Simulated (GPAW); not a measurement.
**ZnCu: what the settings do to the optical spectrum**

How far do the settings move the optical read-outs of ZnCu?

Method: DFT, RPBE, plane-wave PAW (GPAW data sets), scalar-relativistic, RPA, optical limit, in GPAW 26.7.0.

**1. The structure**

Symmetry: Pm-3m, No. 221, cubic system. Conventional cell: a = 2.945 Å, b = 2.945 Å, c = 2.945 Å, α = 90.00°, β = 90.00°, γ = 90.00°. Zn has 8 Cu at 2.55 Å nearest. Nearest to Cu lie 8 Zn at 2.55 Å. Farther neighbours are not listed.

As a file:

```cif
data_structure
_symmetry_space_group_name_H-M 'Pm-3m'
_symmetry_Int_Tables_number 221
_cell_length_a 2.9450
_cell_length_b 2.9450
_cell_length_c 2.9450
_cell_angle_alpha 90.000
_cell_angle_beta 90.000
_cell_angle_gamma 90.000
_cell_volume 25.54
loop_
_atom_site_label
_atom_site_type_symbol
_atom_site_symmetry_multiplicity
_atom_site_Wyckoff_symbol
_atom_site_fract_x
_atom_site_fract_y
_atom_site_fract_z
_atom_site_occupancy
Zn1 Zn 1 b 0.50000 0.50000 0.50000 1
Cu1 Cu 1 a 0.00000 0.00000 0.00000 1
```

**2. Ground state**

The self-consistent density comes first; it also tells whether there is a gap, which decides the occupations and the need for a Drude term.

This step: DFT, RPBE, plane-wave PAW (GPAW data sets), scalar-relativistic, ground state (GPAW 26.7.0).

File gs.py:

```python
from ase import Atoms
from ase.dft.bandgap import bandgap
from gpaw import GPAW, PW, FermiDirac

atoms = Atoms(['Zn', 'Cu'],
              cell=[[2.94500000, 0.00000000, 0.00000000],
                    [0.00000000, 2.94500000, 0.00000000],
                    [0.00000000, 0.00000000, 2.94500000]],
              scaled_positions=[[0.50000000, 0.50000000, 0.50000000],
                                [0.00000000, 0.00000000, 0.00000000]],
              pbc=[True, True, True])
atoms.calc = GPAW(mode=PW(450), xc='RPBE', kpts={'size': (8, 8, 8), 'gamma': True},
                  occupations=FermiDirac(0.05), maxiter=150, txt='gs.txt')
print('energy (eV)', atoms.get_potential_energy())
print('Fermi level (eV)', atoms.calc.get_fermi_level())
print('valence electrons', atoms.calc.get_number_of_electrons())
print('gap (eV)', bandgap(atoms.calc, output=None)[0])
print('direct gap (eV)', bandgap(atoms.calc, direct=True, output=None)[0])
atoms.calc.write('gs.gpw')
```

On the command line:

```
OMP_NUM_THREADS=1 python gs.py
```

Numbers of over 12 decimals in the logs are rounded to 6 here.

The program printed:

```text
__  _  _
 | _ |_)|_||  |
 |__||  | ||/\| - 26.7.0

Versions:
  Python: 3.12.14
  ASE:    3.29.0
  Numpy:  2.5.5
  Scipy:  1.18.1
  Libxc:  7.0.0

Input parameters:
  mode=PW(ecut=450.000000),
  kpts=MonkhorstPack(size=(8, 8, 8), gamma=True),
  maxiter=150,
  occupations=Occupations(name='fermi-dirac', width=0.05, fixmagmom=False),
  xc=XC(name='RPBE')

Diagonalizing LCAO Hamiltonian
Converting LCAO to pw mode
[...]
| band index |      eig [eV] | occ [0-2] |
|          0 |        -2.311 |     2.000 |
|        ... |               |           |
|          3 |         0.889 |     2.000 |
|          4 |         0.889 |     2.000 |
[...]
|         16 |        20.410 |     0.000 |
|         17 |        32.729 |     0.000 |

No gap
No difference between direct/indirect transitions

--- standard output ---
energy (eV) -4.094913
Fermi level (eV) 7.785965
valence electrons 23.0
gap (eV) 0.0
direct gap (eV) 0.0
[key lines of the parts left out:]
Converged in 11 steps
Free energy:      -4.097408
dipole moment: (-6.394161, -6.394161, -6.394161)  # |e|*Ang
```

It took 6.6 s on 1 thread of Arm Neoverse V2, shared host; peak memory 0.13 GiB.

Numbers from this step:

- energy: -4.095 eV
- Fermi energy: 7.786 eV
- electrons: 23

There are states at the Fermi level within the smearing, so the occupations stay smeared and the carriers get a Drude term.

**3. Bands for the response**

At the fixed density, many empty bands are solved on the mesh of the response, since the spectrum sums over them.

This step: DFT, RPBE, plane-wave PAW (GPAW data sets), scalar-relativistic, bands at fixed density (GPAW 26.7.0).

File nscf.py:

```python
from ase.dft.bandgap import bandgap
from gpaw import GPAW, FermiDirac

calc = GPAW('gs.gpw').fixed_density(kpts={'size': (14, 14, 14), 'gamma': True}, nbands=32, convergence={'bands': 26},
                                    occupations=FermiDirac(0.05), txt='nscf.txt')
print('gap (eV)', bandgap(calc, output=None)[0])
print('direct gap (eV)', bandgap(calc, direct=True, output=None)[0])
calc.write('full.gpw', mode='all')
```

On the command line:

```
OMP_NUM_THREADS=1 python nscf.py
```

The program printed:

```text
Diagonalizing LCAO Hamiltonian
Converting LCAO to pw mode
convergence criteria:
- Maximum integral of absolute [eigenst]ate change: 4e-08 eV^2 / valence electron
maximum number of iterations: 150

SCF iterations
|iter     |      energy | eigst |  dens |
|iter:   1||             | +2.58 |       |
|iter:   2||             | +0.79 |       |
|iter:   3||             | +0.27 |       |
[...]
|iter:  10||             | -6.70 |       |
|iter:  11||             | -7.32 |       |
|iter:  12||             | -7.87c|       |
SCF steps: 12
  __  _  _
 | _ |_)|_||  |
 |__||  | ||/\| - 26.7.0

Versions:
  Python: 3.12.14
  ASE:    3.29.0
  Numpy:  2.5.5
  Scipy:  1.18.1
  Libxc:  7.0.0

Input parameters:
  mode=PW(ecut=450.000000),
  convergence={'bands': 26},
  gpts=array([15, 15, 15]),
  kpts=MonkhorstPack(size=(14, 14, 14), gamma=True),
  maxiter=150,
  nbands=32,
  occupations=Occupations(name='fermi-dirac', width=0.05, fixmagmom=False),
  parallel={},
  xc=XC(name='RPBE')

--- standard output ---
gap (eV) 0.0
direct gap (eV) 0.0
```

It took 30 s on 1 thread; peak memory 0.18 GiB.

**4. Dielectric function, RPA**

Local fields let the induced charge screen the field inside the cell, which as a rule lowers ε, most along directions where the density is uneven.

This step: DFT, RPBE, plane-wave PAW (GPAW data sets), scalar-relativistic, RPA, optical limit (GPAW 26.7.0).

File df.py:

```python
from gpaw.response.df import DielectricFunction

df = DielectricFunction('full.gpw', frequencies={'type': 'nonlinear', 'domega0': 0.03, 'omega2': 8},
                        ecut=50,
                        eta=0.2,
                        nbands=26,
                        rate=0.1,
                        txt='df.txt')
for direction in ['x']:
    df.get_dielectric_function(xc='RPA', direction=direction, filename=f'df_{direction}.csv')
```

On the command line:

```
OMP_NUM_THREADS=1 python df.py
```

The program printed:

```text
Using integrator: PointIntegrator
NonLinearFrequencyDescriptor(from 0.000 to 46.898 eV, 457 points)
Nonperiodic BCs:  [False False False]
Using integrator: PointIntegrator
NonLinearFrequencyDescriptor(from 0.000 to 46.898 eV, 457 points)
Nonperiodic BCs:  [False False False]
Using integrator: PointIntegrator

Calculating chi0 body with:
    Ground state adapter containing:
    Number of spins: 1
    Number of kpoints: 2744
    Number of irreducible kpoints: 120
    Number of completely occupied states: 10
    Number of partially occupied states: 12

[...]
Integral kind: spectral function wings

Calculating drude chi0 with:
    Number of frequency points:457
    Plasma frequency decay rate: 0.1 eV

    Ground state adapter containing:
    Number of spins: 1
    Number of kpoints: 2744
    Number of irreducible kpoints: 120
    Number of completely occupied states: 10
    Number of partially occupied states: 12

Symmetries of q_c:
    Direct symmetries (Uq -> q): 48
    Indirect symmetries (TUq -> q): 0
In total 48 allowed symmetries.

120 groups of equivalent kpoints. 95.626822% reduction.

Integral kind: intraband
Plasma frequency:
[[7.82+0.j 0.  -0.j 0.  +0.j]
 [0.  +0.j 7.82+0.j 0.  +0.j]
 [0.  +0.j 0.  +0.j 7.82+0.j]]
```

The job ended after 6 s (1 thread; peak memory 0.24 GiB).

Sum at mesh points, not converged in k. The Im ε, E ∥ x by photon energy; read off at these points:

photon energy (eV), Im ε, E ∥ x and a bar:
```
     0.50        112 ##############################
     1.00         15 ####
     1.50          5 #
     2.00          3 #
     2.50          7 ##
     2.74         10 ##
     3.00          9 ##
     3.43         12 ###
     3.50         12 ###
     4.00          8 ##
     4.50          5 #
     5.00          5 #
     5.50          5 #
     6.00          3 #
     6.50          3 #
     7.00          3 #
     7.50          3 #
     8.00          2 
     8.50          2 
     9.00          2 
     9.50          2 
    10.00          1 
    10.50          1 
    11.00          1 
    11.50          1 
    12.00          1 
    12.50          1 
    13.00          1 
    13.50          1 
    14.00          1 
    14.50          1 
    15.00          1 
    15.50          1 
    16.00          1 
    16.50          1 
    17.00          1 
    17.50          1 
    18.00          1 
    18.50          1 
    19.00          1 
    19.50          1
```

The Im ε, E ∥ x has a distinct peak at 3.43 eV. 

**5. ALDA kernel**

The adiabatic LDA kernel adds short-range exchange and correlation to the response; in crystals it binds no excitons.

This step: DFT, RPBE, plane-wave PAW (GPAW data sets), scalar-relativistic, linear-response TDDFT with the ALDA kernel, optical limit (GPAW 26.7.0).

Changes to df.py since step 4:

```diff
@@ -9,2 +9,2 @@
 for direction in ['x']:
-    df.get_dielectric_function(xc='RPA', direction=direction, filename=f'df_{direction}.csv')
+    df.get_dielectric_function(xc='ALDA', direction=direction, filename=f'df_{direction}.csv')
```

On the command line:

```
OMP_NUM_THREADS=1 python df.py
```

The program printed:

```text
Using integrator: PointIntegrator
NonLinearFrequencyDescriptor(from 0.000 to 46.898 eV, 457 points)
Nonperiodic BCs:  [False False False]
Using integrator: PointIntegrator
NonLinearFrequencyDescriptor(from 0.000 to 46.898 eV, 457 points)
Nonperiodic BCs:  [False False False]
Using integrator: PointIntegrator

Calculating chi0 body with:
    Ground state adapter containing:
    Number of spins: 1
    Number of kpoints: 2744
    Number of irreducible kpoints: 120
    Number of completely occupied states: 10
    Number of partially occupied states: 12

[...]
Integral kind: spectral function wings

Calculating drude chi0 with:
    Number of frequency points:457
    Plasma frequency decay rate: 0.1 eV

    Ground state adapter containing:
    Number of spins: 1
    Number of kpoints: 2744
    Number of irreducible kpoints: 120
    Number of completely occupied states: 10
    Number of partially occupied states: 12

Symmetries of q_c:
    Direct symmetries (Uq -> q): 48
    Indirect symmetries (TUq -> q): 0
In total 48 allowed symmetries.

120 groups of equivalent kpoints. 95.626822% reduction.

Integral kind: intraband
Plasma frequency:
[[7.82+0.j 0.  -0.j 0.  +0.j]
 [0.  +0.j 7.82+0.j 0.  +0.j]
 [0.  +0.j 0.  +0.j 7.82+0.j]]
```

The job ended after 6.5 s (1 thread; peak memory 0.37 GiB).

The runs together. The Im ε by photon energy; read off at these points:

```csv
photon energy (eV),base run,ALDA kernel
1.0,15.4,15.4
2.0,3.23,3.24
2.7,9.52,9.57
3.0,8.91,8.96
3.4,11.7,11.7
4.0,8.18,8.16
5.0,5.10,5.10
6.0,3.42,3.40
7.0,3.25,3.24
8.0,2.21,2.20
9.0,1.96,1.95
10.0,1.44,1.43
11.0,1.31,1.31
12.0,1.05,1.05
13.0,0.882,0.886
14.0,0.777,0.778
15.0,0.691,0.698
16.0,0.681,0.686
17.0,0.631,0.639
18.0,0.602,0.608
19.0,0.557,0.565
```

The Im ε (base run) has a distinct peak at 3.43 eV. 

**6. Fewer bands**

The geometry of step 4 again, with the band count changed.

How many empty bands does the window need?

This step: DFT, RPBE, plane-wave PAW (GPAW data sets), scalar-relativistic, RPA, optical limit (GPAW 26.7.0).

File df.py:

```python
from gpaw.response.df import DielectricFunction

df = DielectricFunction('full.gpw', frequencies={'type': 'nonlinear', 'domega0': 0.03, 'omega2': 8},
                        ecut=50,
                        eta=0.2,
                        nbands=16,
                        rate=0.1,
                        txt='df.txt')
for direction in ['x']:
    df.get_dielectric_function(xc='RPA', direction=direction, filename=f'df_{direction}.csv')
```

On the command line:

```
OMP_NUM_THREADS=1 python df.py
```

The program printed:

```text
Using integrator: PointIntegrator
NonLinearFrequencyDescriptor(from 0.000 to 25.935 eV, 370 points)
Nonperiodic BCs:  [False False False]
Using integrator: PointIntegrator
NonLinearFrequencyDescriptor(from 0.000 to 25.935 eV, 370 points)
Nonperiodic BCs:  [False False False]
Using integrator: PointIntegrator

Calculating chi0 body with:
    Ground state adapter containing:
    Number of spins: 1
    Number of kpoints: 2744
    Number of irreducible kpoints: 120
    Number of completely occupied states: 10
    Number of partially occupied states: 12

[...]
Integral kind: spectral function wings

Calculating drude chi0 with:
    Number of frequency points:370
    Plasma frequency decay rate: 0.1 eV

    Ground state adapter containing:
    Number of spins: 1
    Number of kpoints: 2744
    Number of irreducible kpoints: 120
    Number of completely occupied states: 10
    Number of partially occupied states: 12

Symmetries of q_c:
    Direct symmetries (Uq -> q): 48
    Indirect symmetries (TUq -> q): 0
In total 48 allowed symmetries.

120 groups of equivalent kpoints. 95.626822% reduction.

Integral kind: intraband
Plasma frequency:
[[7.82+0.j 0.  -0.j 0.  +0.j]
 [0.  +0.j 7.82+0.j 0.  +0.j]
 [0.  +0.j 0.  +0.j 7.82+0.j]]
```

The job ended after 4.4 s (1 thread; peak memory 0.24 GiB).

The runs together. The Im ε by photon energy; read off at these points:

```csv
photon energy (eV),base run,fewer bands
0.50,112,112
1.00,15.4,15.4
1.50,5.07,5.07
2.00,3.23,3.23
2.50,7.25,7.22
2.74,9.55,9.52
3.00,8.91,8.87
3.43,11.7,11.7
3.50,11.6,11.6
4.00,8.18,8.15
4.50,5.07,5.05
5.00,5.10,5.07
5.50,4.52,4.49
6.00,3.42,3.41
6.50,3.17,3.16
7.00,3.25,3.24
7.50,2.73,2.71
8.00,2.21,2.19
8.50,1.95,1.94
9.00,1.96,1.95
9.50,1.75,1.72
10.00,1.44,1.41
10.50,1.31,1.29
11.00,1.31,-
11.50,1.14,-
12.00,1.05,-
12.50,0.924,-
13.00,0.882,-
13.50,0.804,-
14.00,0.777,-
14.50,0.770,-
15.00,0.691,-
15.50,0.668,-
16.00,0.681,-
16.50,0.679,-
17.00,0.631,-
17.50,0.610,-
18.00,0.602,-
18.50,0.615,-
19.00,0.557,-
19.50,0.515,-
```

The Im ε (base run) has a distinct peak at 3.43 eV. 

**7. Summary of results**

The carriers' damping of 0.1 eV is typed, not computed; it shapes the response at the lowest energies. In this version of GPAW the matrix elements of the optical limit are incomplete, which can lower ε − 1 by up to a tenth where first-row anions or d states rule, and shift it by more in d metals. GPAW's carrier term has the form −ωp²/(ω + i·rate)², which damps like twice the rate and fails at low energy, so the curves leave the lowest energies out. In the base run the sum runs over mesh points 0.15 Å⁻¹ apart with no interpolation, so peaks are partly noise of the mesh, and the Drude plasma energy, a sum over the Fermi surface, isn't converged.

[Machine, clock and banner lines and Python warnings are left out of the logs.]

[Logs are printed without paths, hosts, clocks, repeated set-up lines and the standing remarks that a program may print on its own settings, such as how far it seeks lower states.]

[Hosts, paths, dates, database ids (printed as entryN), source tags and the programs' standing remarks are cut or masked in the printed files.]
